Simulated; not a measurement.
## LiF (Griceite, Fm-3m) under biaxial strain in the (111) plane

Wanted: the shifts of the zone-centre modes of LiF (Griceite, Fm-3m) with strain.

Calculated with an electronic-structure code; DFT PBE, scalar-relativistic, plane waves, PAW; PAW set soft_1.

### Step 1. Set-up

Symmetry: Fm-3m, No. 225, cubic system. Conventional cell: a = 4.028 Å, b = 4.028 Å, c = 4.028 Å, α = 90.00°, β = 90.00°, γ = 90.00°. Li has 6 F at 2.01 Å nearest. F has 6 Li at 2.01 Å nearest. Farther neighbours and most contacts between anions are not listed.

Structure file:

```cif
data_structure
_symmetry_space_group_name_H-M 'Fm-3m'
_symmetry_Int_Tables_number 225
_cell_length_a 4.0280
_cell_length_b 4.0280
_cell_length_c 4.0280
_cell_angle_alpha 90.000
_cell_angle_beta 90.000
_cell_angle_gamma 90.000
_cell_volume 65.35
loop_
_atom_site_label
_atom_site_type_symbol
_atom_site_symmetry_multiplicity
_atom_site_Wyckoff_symbol
_atom_site_fract_x
_atom_site_fract_y
_atom_site_fract_z
_atom_site_occupancy
Li1 Li 4 a 0.00000 0.00000 0.00000 1
F1 F 4 b 0.50000 0.00000 0.00000 1
```

### Step 2. Relaxation

Harmonic phonons are second derivatives at a point where the forces vanish, and they are wanted at zero stress, so atoms and cell are relaxed first.

input.yaml

```yaml
crystal:
  lattice:
    - [0.0, 2.014, 2.014]
    - [2.014, 0.0, 2.014]
    - [2.014, 2.014, 0.0]
  atoms:
    - { symbol: Li, position: [0.0, 0.0, 0.0] }
    - { symbol: F, position: [0.5, 0.5, 0.5] }
kpoints:
  mp_grid: { grid: [10, 10, 10] }
hamiltonian:
  xc: pbe
  pseudopotentials: { kind: paw, paw: { folder: soft_1 } }
scf:
  occupations: { method: gaussian, width: 0.02 }
output:
  forces: true
  stress: true
  eigenvalues: true
relax:
  adjacent_minimum: "off"
  f_tol: 0.005
  max_steps: 80
  cell: { stress_tol: 0.05 }
```

Started as:

```sh
> dft run input.yaml --threads 4 --pin off --max-ram 10240MiB --backend cpu --events-out ev --progress --plain --runs-dir out
```

Numbers of over 12 decimals in the logs are rounded to 6 here.

The program printed:

```text
Engine: dft, aarch64-unknown-linux-gnu
Pseudopotentials: kind: paw
Pseudopotential: Li, paw, valence charge 3, recommended cutoff 420 eV (normal), soft_1/Li.paw
Pseudopotential: F, paw, valence charge 7, recommended cutoff 420 eV (normal), soft_1/F.paw
Functional definition: PBE
  parameter kappa = 0.804
  parameter beta = 0.066725
  exchange = pbe_x(kappa = kappa, mu = beta*pi^2/3)
  correlation = pbe_c(beta = beta)
Crystal: 2 atoms, lattice volume = 16.338 Å³
Basis set: ecut = 420 eV, 331 PW (Γ), exchange–correlation on 40×40×40 points (8 copies of the dense FFT grid, shifted against one another)
Bands: 9, of which v1, the nominal top of the filled ones, is band 5 counted from 1 (4 counted from 0)
Symmetry: 48 space group operations
Space group: Fm-3m (ITA 225), of the structure as read, at distance tolerance 2.5e-5 Å
k-points: 47 of 1000
Non-local potential: Li, projectors of the file, l = 0: 3, l = 1: 2, l = 2: 1
Non-local potential: F, projectors of the file, l = 0: 2, l = 1: 2, l = 2: 1
PAW form: soft (Blöchl's): semilocal exchange-correlation on the pseudo side does not see the compensation charge
PAW one-centre angular grid: Li, 110 points (default); XC on 96 Gauss nodes
PAW one-centre angular grid: F, 110 points (default); XC on 64 Gauss nodes
Initial density: superposition of atomic densities (chi_scale 0.1, normalization cell, long waves kept (reshape's long-wave potential 0.00 eV rms))
Initial wavefunctions: pseudopotential atomic-orbital guess
Functional: x = pbe(κ = 0.804, μ = 0.219515), c = pbe(β = 0.066725)
SCF iter   1: F=—  HF=-1016.038137 eV  |F-HF|=—  |Δ(HF+E_count)|=         —  Δρ=5.91e-2  dr2=2.99e-1  ethr=3.10e-3  ⟨swp⟩=5.4  Hψ=2604  notcnv=0
preconditioner: auto → none  [insulator: Δε(μ)=8.253 eV  Ē_g=21.871 eV  σ=0.020 eV  W_gap=1.00  n_scr=0 (ndim 8)  ℏωp=26.0 eV  f_vac=0.000  D(μ)=0.00/eV (n_scr^D=0)  ε∞_Penn≈2.4]
SCF iter   2: F=—  HF=-1016.138342 eV  |F-HF|=—  |Δ(HF+E_count)|=   1.00e-1  Δρ=3.12e-2  dr2=7.82e-2  ethr=2.99e-3  ⟨swp⟩=2.0  Hψ=987  notcnv=0
SCF iter   3: F=—  HF=-1016.177857 eV  |F-HF|=—  |Δ(HF+E_count)|=   3.95e-2  Δρ=1.76e-2  dr2=2.52e-2  ethr=7.82e-4  ⟨swp⟩=2.0  Hψ=798  notcnv=0
SCF iter   4: F=—  HF=-1016.173087 eV  |F-HF|=—  |Δ(HF+E_count)|=   4.77e-3  Δρ=1.24e-3  dr2=1.53e-4  ethr=2.52e-4  ⟨swp⟩=2.4  Hψ=741  notcnv=0
SCF iter   5: F=—  HF=-1016.173258 eV  |F-HF|=—  |Δ(HF+E_count)|=   1.71e-4  Δρ=8.03e-5  dr2=3.38e-7  ethr=1.53e-6  ⟨swp⟩=2.6  Hψ=808  notcnv=0
SCF iter   6: F=—  HF=-1016.173209 eV  |F-HF|=—  |Δ(HF+E_count)|=   4.97e-5  Δρ=1.31e-5  dr2=1.31e-8  ethr=1.00e-9  ⟨swp⟩=5.0  Hψ=2057  notcnv=0
SCF iter   7: F=-1016.173209 eV  HF=-1016.173209 eV  |F-HF|=7.92e-10  |Δ(HF+E_count)|=   1.88e-8  Δρ=2.34e-6  dr2=2.89e-10  ethr=1.31e-10  ⟨swp⟩=1.1  Hψ=1318  notcnv=0
SCF 1 converged in 7 iterations: F = -1016.173209 eV  dr2 = 2.89e-10
  greatest PAW one-centre occupation: 1.000 electrons in one spin orbital (limit 2), on the Li atom at site 0 (counted from 0), in its partial waves of l = 0
relax step   1: F+E_penalty+E_count = -1016.17320871 eV  Δ(F+E_penalty+E_count) = +0.000e0 eV  max|allowed force component| = 6.837e-29 eV/Å  Δτ_max = 0.0000 Å  P = +2.071 GPa  Ω = 16.338 Å³  (7 SCF iters, dr2 threshold 1.00e-7 eV, accepted)
Crystal: 2 atoms, lattice volume = 16.483 Å³
Initial density: handed on by an earlier stage of this run
Initial wavefunctions: those handed on with the density
iter 1 solved again at ethr=2.73e-7 eV; its pass at ethr=3.10e-3 eV (dr2=2.73e-5 eV) is discarded
SCF iter   1: F=—  HF=-1016.174463 eV  |F-HF|=—  |Δ(HF+E_count)|=         —  Δρ=6.10e-4  dr2=2.57e-5  ethr=2.73e-7  ⟨swp⟩=2.0  Hψ=3398  notcnv=0
preconditioner: auto → none  [insulator: Δε(μ)=9.020 eV  Ē_g=22.601 eV  σ=0.020 eV  W_gap=1.00  n_scr=0 (ndim 8)  ℏωp=25.9 eV  f_vac=0.000  D(μ)=0.00/eV (n_scr^D=0)  ε∞_Penn≈2.3]
SCF iter   2: F=—  HF=-1016.174405 eV  |F-HF|=—  |Δ(HF+E_count)|=   5.79e-5  Δρ=1.87e-4  dr2=3.66e-6  ethr=2.57e-7  ⟨swp⟩=2.0  Hψ=564  notcnv=0
SCF iter   3: F=—  HF=-1016.174405 eV  |F-HF|=—  |Δ(HF+E_count)|=   5.92e-7  Δρ=1.15e-4  dr2=9.86e-7  ethr=3.66e-8  ⟨swp⟩=2.0  Hψ=546  notcnv=0
SCF iter   4: F=-1016.174405 eV  HF=-1016.174405 eV  |F-HF|=1.65e-8  |Δ(HF+E_count)|=   9.68e-8  Δρ=1.09e-5  dr2=9.31e-9  ethr=2.00e-9  ⟨swp⟩=2.0  Hψ=1401  notcnv=0
SCF 2 converged in 4 iterations: F = -1016.174405 eV  dr2 = 9.31e-9
relax step   2: F+E_penalty+E_count = -1016.17440491 eV  Δ(F+E_penalty+E_count) = -1.196e-3 eV  max|allowed force component| = 1.003e-29 eV/Å  Δτ_max = 0.0000 Å  P = +1.369 GPa  Ω = 16.483 Å³  energy of the carried Pulay correction = -3.494e-4 eV  (4 SCF iters, dr2 threshold 2.00e-7 eV, accepted)
Crystal: 2 atoms, lattice volume = 16.771 Å³
iter 1 solved again at ethr=1.00e-6 eV; its pass at ethr=3.10e-3 eV (dr2=1.00e-4 eV) is discarded
SCF iter   1: F=—  HF=-1016.175043 eV  |F-HF|=—  |Δ(HF+E_count)|=         —  Δρ=1.19e-3  dr2=9.78e-5  ethr=1.00e-6  ⟨swp⟩=2.0  Hψ=3405  notcnv=0
preconditioner: auto → none  [insulator: Δε(μ)=8.872 eV  Ē_g=22.417 eV  σ=0.020 eV  W_gap=1.00  n_scr=0 (ndim 8)  ℏωp=25.6 eV  f_vac=0.000  D(μ)=0.00/eV (n_scr^D=0)  ε∞_Penn≈2.3]
SCF iter   2: F=—  HF=-1016.174966 eV  |F-HF|=—  |Δ(HF+E_count)|=   7.72e-5  Δρ=3.71e-4  dr2=1.44e-5  ethr=9.78e-7  ⟨swp⟩=2.0  Hψ=564  notcnv=0
SCF iter   3: F=—  HF=-1016.174964 eV  |F-HF|=—  |Δ(HF+E_count)|=   1.98e-6  Δρ=2.28e-4  dr2=3.93e-6  ethr=1.44e-7  ⟨swp⟩=2.0  Hψ=543  notcnv=0
SCF iter   4: F=-1016.174965 eV  HF=-1016.174965 eV  |F-HF|=6.81e-8  |Δ(HF+E_count)|=   4.50e-7  Δρ=2.16e-5  dr2=3.84e-8  ethr=2.00e-9  ⟨swp⟩=2.3  Hψ=1546  notcnv=0
SCF 3 converged in 4 iterations: F = -1016.174965 eV  dr2 = 3.84e-8
relax step   3: F+E_penalty+E_count = -1016.17496462 eV  Δ(F+E_penalty+E_count) = -5.597e-4 eV  max|allowed force component| = 3.004e-29 eV/Å  Δτ_max = 0.0000 Å  P = +0.035 GPa  Ω = 16.771 Å³  energy of the carried Pulay correction = -1.040e-3 eV  (4 SCF iters, dr2 threshold 2.00e-7 eV, accepted)
[...]
relax step   4: F+E_penalty+E_count = -1016.17610424 eV  Δ(F+E_penalty+E_count) = -1.140e-3 eV  max|allowed force component| = 2.998e-29 eV/Å  Δτ_max = 0.0000 Å  P = +0.198 GPa  Ω = 16.771 Å³  stress off target by 1.98e-1 GPa  SCF on the basis re-selected at this cell (its energy is not comparable with the rows above)  (5 SCF iters)
[...]
relax step   5: F+E_penalty+E_count = -1016.17602572 eV  Δ(F+E_penalty+E_count) = +7.852e-5 eV  max|allowed force component| = 1.061e-29 eV/Å  Δτ_max = 0.0000 Å  P = +0.019 GPa  Ω = 16.815 Å³  energy of the carried Pulay correction = -1.075e-4 eV  (3 SCF iters, dr2 threshold 9.77e-8 eV, accepted)
iter 1 solved again at ethr=4.89e-6 eV; its pass at ethr=3.10e-3 eV (dr2=4.89e-4 eV) is discarded
SCF iter   1: F=—  HF=-1016.176264 eV  |F-HF|=—  |Δ(HF+E_count)|=         —  Δρ=2.90e-5  dr2=5.95e-8  ethr=4.89e-6  ⟨swp⟩=1.9  Hψ=3471  notcnv=0
eigensolver tolerance schedule: the retry pair's looser diagonalisation over-reported the residual by 8205.27 of it (diagonalisation noise at an unbounded share of the residual, at the tolerance the schedule requests for it); recorded, not acted on — ethr = c·dr2/N_el stays at c = 1.0e-1
preconditioner: auto → none  [insulator: Δε(μ)=8.844 eV  Ē_g=22.384 eV  σ=0.020 eV  W_gap=1.00  n_scr=0 (ndim 8)  ℏωp=25.6 eV  f_vac=0.000  D(μ)=0.00/eV (n_scr^D=0)  ε∞_Penn≈2.3]
SCF iter   2: F=—  HF=-1016.176213 eV  |F-HF|=—  |Δ(HF+E_count)|=   5.15e-5  Δρ=1.57e-5  dr2=1.46e-8  ethr=5.95e-10  ⟨swp⟩=2.0  Hψ=658  notcnv=0
SCF iter   3: F=—  HF=-1016.176213 eV  |F-HF|=—  |Δ(HF+E_count)|=   2.25e-8  Δρ=4.21e-6  dr2=1.66e-9  ethr=1.46e-10  ⟨swp⟩=2.6  Hψ=661  notcnv=0
SCF iter   4: F=—  HF=-1016.176213 eV  |F-HF|=—  |Δ(HF+E_count)|=  2.33e-10  Δρ=1.34e-6  dr2=1.46e-10  ethr=1.66e-11  ⟨swp⟩=2.0  Hψ=596  notcnv=0
SCF iter   5: F=-1016.176213 eV  HF=-1016.176213 eV  |F-HF|=3.04e-11  |Δ(HF+E_count)|=  6.14e-12  Δρ=4.16e-7  dr2=5.74e-12  ethr=1.00e-12  ⟨swp⟩=5.0  Hψ=1414  notcnv=0
SCF 6 converged in 5 iterations: F = -1016.176213 eV  dr2 = 5.74e-12
relax step   6: F+E_penalty+E_count = -1016.17621259 eV  Δ(F+E_penalty+E_count) = -1.869e-4 eV  max|allowed force component| = 6.377e-30 eV/Å  Δτ_max = 0.0000 Å  P = +0.024 GPa  Ω = 16.815 Å³  stress off target by 2.37e-2 GPa  SCF on the basis re-selected at this cell (its energy is not comparable with the rows above)  (5 SCF iters)
basis re-selected at this cell: Δ(F+E_penalty+E_count) = -1.869e-4 eV, ΔP = +0.005 GPa vs the last step (what re-selecting the basis moved, of the pressure what is left beyond the Pulay correction that the steps carried, after the strain that the cell walked since its last selection, with what the two solves' SCF thresholds leave and, on support functions, any second-order correction that the steps lacked; it is no m [...]
SCF converged after 5 iterations
Free energy (F): -1016.176213 eV
Harris-Foulkes:  -1016.176213 eV  (|F-HF|=3.04e-11)
Internal energy: -1016.176213 eV  (E = F + TS)
E sigma→0 (E₀):  -1016.176213 eV
Fermi energy:    5.157552 eV
--- Per-component energies (eV) ---
  E_band       = -120.087394
  E_kinetic    = 215.875993
  E_local      = -661.830206  (includes V_loc(G=0)·N_el)
  E_nonlocal   = 67.633997
  E_hartree    = 230.366420
  E_xc         = -87.136963
  E_vxc        = -111.834319  (∫ρ·V_xc dr)
  E_paw        = -229.266344  (= ΣΔE_a)
  E_vpaw       = -90.666715  (= ΣTr[D̂ρ^β])
  E_aug_tail   = 0.001049  (compensation charges beyond the density's cutoff)
  E_ewald      = -551.820158
  E_smearing   = -0.000000  (= −TS)
  E_closure    = 0.000000  (closes the sum)
  Σ components = -1016.176213   (vs F -1016.176213, Δ=0.00e0)
--- Forces (eV/Å), atoms counted from 1 ---
  atom   1  Li    -0.00000000     0.00000000     0.00000000
  atom   2  F      0.00000000    -0.00000000     0.00000000
  max |Σ_I F_I| component: 1.25e-29 eV/Å
--- Stress (GPa, compression-positive) ---
        0.023700      -0.000000      -0.000000
       -0.000000       0.023700      -0.000000
       -0.000000       0.000000       0.023700
  P = ⅓ Tr σ = 0.0237 GPa (0.237 kbar)
--- Band table (eV; the first three rows and the last of 47) ---
  k-point 0: bands = ["-40.2235", "-19.1515", "0.7355", "0.7355", "0.7355", "9.5796", "24.3175", "24.3175", "24.3175"]
  k-point 1: bands = ["-40.2186", "-19.1147", "0.4565", "0.7138", "0.7138", "9.8731", "21.7485", "23.1273", "23.1273"]
  k-point 2: bands = ["-40.2057", "-19.0163", "-0.2101", "0.6584", "0.6584", "10.5353", "19.3108", "21.6760", "21.6760"]
  k-point 46: bands = ["-40.1578", "-18.5192", "-1.5358", "-0.9458", "-0.0491", "15.4387", "15.7888", "17.9046", "19.7192"]
--- Relaxed structure (4 steps of the walk, 4 accepted, 2 SCFs on fresh bases) ---
  F+E_penalty+E_count = -1016.17621259 eV   max|allowed force component| = 6.377e-30 eV/Å   (the final SCF, on the basis selected at the relaxed cell)
  cell:  # Å, volume = 16.8145 Å³
    - [0, 2.033378, 2.033378]
    - [2.033378, 0, 2.033378]
    - [2.033378, 2.033378, 0]
  atoms:
    - { symbol: Li, position: [0, 0, 0] }
    - { symbol: F, position: [0.5, 0.5, 0.5] }
```

The job ended after 2.4 s (4 threads of Arm Neoverse N1, shared host; peak memory 0.27 GiB; 6.7 s of CPU time).

Relaxation path:

| step | energy less that of the first step (eV) | largest force component (eV/Å) | pressure (GPa) | volume (Å³) |
| --- | --- | --- | --- | --- |
| 1 | 0.0000 | 0.0000 | 2.07 | 16.34 |
| 2 | -0.0012 | 0.0000 | 1.37 | 16.48 |
| 3 | -0.0018 | 0.0000 | 0.04 | 16.77 |
| 4* | -0.0029 | 0.0000 | 0.20 | 16.77 |
| 5 | -0.0028 | 0.0000 | 0.02 | 16.81 |
| 6* | -0.0030 | 0.0000 | 0.02 | 16.81 |

Relaxation steps marked * repeat the geometry before them on a plane-wave basis chosen anew for their cell, so energy and pressure can jump there.

Forces are held to the 48 operations that the run works with; a distortion that breaks them can't arise in this run.

| conventional cell, symmetrised | before | after | change |
| --- | --- | --- | --- |
| a (Å) | 4.028 | 4.067 | +1.0 % |
| b (Å) | 4.028 | 4.067 | +1.0 % |
| c (Å) | 4.028 | 4.067 | +1.0 % |
| volume (Å³/atom) | 8.17 | 8.41 | +2.9 % |

The relaxed structure:

```cif
data_structure
_symmetry_space_group_name_H-M 'P 1'
_symmetry_Int_Tables_number 1
_cell_length_a 2.8756
_cell_length_b 2.8756
_cell_length_c 2.8756
_cell_angle_alpha 60.000
_cell_angle_beta 60.000
_cell_angle_gamma 60.000
_cell_volume 16.81
loop_
_atom_site_label
_atom_site_type_symbol
_atom_site_fract_x
_atom_site_fract_y
_atom_site_fract_z
_atom_site_occupancy
Li1 Li 0.00000 0.00000 0.00000 1
F2 F 0.50000 0.50000 0.50000 1
```

Numbers from this step:

```
pressure          : 0.02370 GPa
gap on the k-mesh : 8.844 eV
volume per atom   : 8.407 Å³
```

In this step the volume went from 8.17 to 8.41 Å³/atom.

### Step 3. Tight relaxation

Phonons need small forces and stress, so the relaxation is finished with tight tolerances on 12×12×12 k points.

input.yaml, the sections that differ from step 2:

```yaml
crystal:
  lattice:
    - [0.0, 2.0333783965, 2.0333783965]
    - [2.0333783965, 0.0, 2.0333783965]
    - [2.0333783965, 2.0333783965, 0.0]
  atoms:
    - { symbol: Li, position: [0.0, 0.0, 0.0] }
    - { symbol: F, position: [0.5, 0.5, 0.5] }
kpoints:
  mp_grid: { grid: [12, 12, 12] }
scf:
  occupations: { method: fixed }
relax:
  adjacent_minimum: "off"
  f_tol: 0.001
  max_steps: 60
  cell: { stress_tol: 0.01 }
# hamiltonian, output: as in step 2
```

The program printed:

```text
[...]
Crystal: 2 atoms, lattice volume = 16.815 Å³
Basis set: ecut = 420 eV, 331 PW (Γ), exchange–correlation on 40×40×40 points (8 copies of the dense FFT grid, shifted against one another)
Bands: 9, of which v1, the nominal top of the filled ones, is band 5 counted from 1 (4 counted from 0)
Symmetry: 48 space group operations
[...]
k-points: 72 of 1728
[...]
-0.000000      -0.000000       0.002526
  P = ⅓ Tr σ = 0.0025 GPa (0.025 kbar)
--- Band table (eV; the first three rows and the last of 72) ---
[...]
--- Relaxed structure (3 steps of the walk, 3 accepted, 1 SCFs on fresh bases) ---
[...]
cell:  # Å, volume = 16.8202 Å³
    - [0, 2.033609, 2.033609]
    - [2.033609, 0, 2.033609]
    - [2.033609, 2.033609, 0]
  atoms:
    - { symbol: Li, position: [0, 0, 0] }
    - { symbol: F, position: [0.5, 0.5, 0.5] }
[key lines of the parts left out:]
SCF converged after 6 iterations
Free energy (F): -1016.176277 eV
Fermi energy:    0.733192 eV
```

It took 2 s on 4 threads; peak memory 0.27 GiB; 5.9 s of CPU time.

Little changed from the start: no atom moved by 0.005 Å and no cell edge by 0.1 %.

Numbers from this step:

```
pressure          : 0.002526 GPa
gap on the k-mesh : 8.841 eV
volume per atom   : 8.410 Å³
```

The forces vanish by symmetry and the pressure is 0.003 GPa, within the tolerances set. The cell now holds 8.41 Å³/atom.

[end of part 1 of 3]

[Logs are printed without paths, hosts, clocks, repeated set-up lines and the standing remarks that a program may print on its own settings, such as how far it seeks lower states.]

[Hosts, paths, dates, database ids (printed as entryN), source tags and the programs' standing remarks are cut or masked in the printed files.]
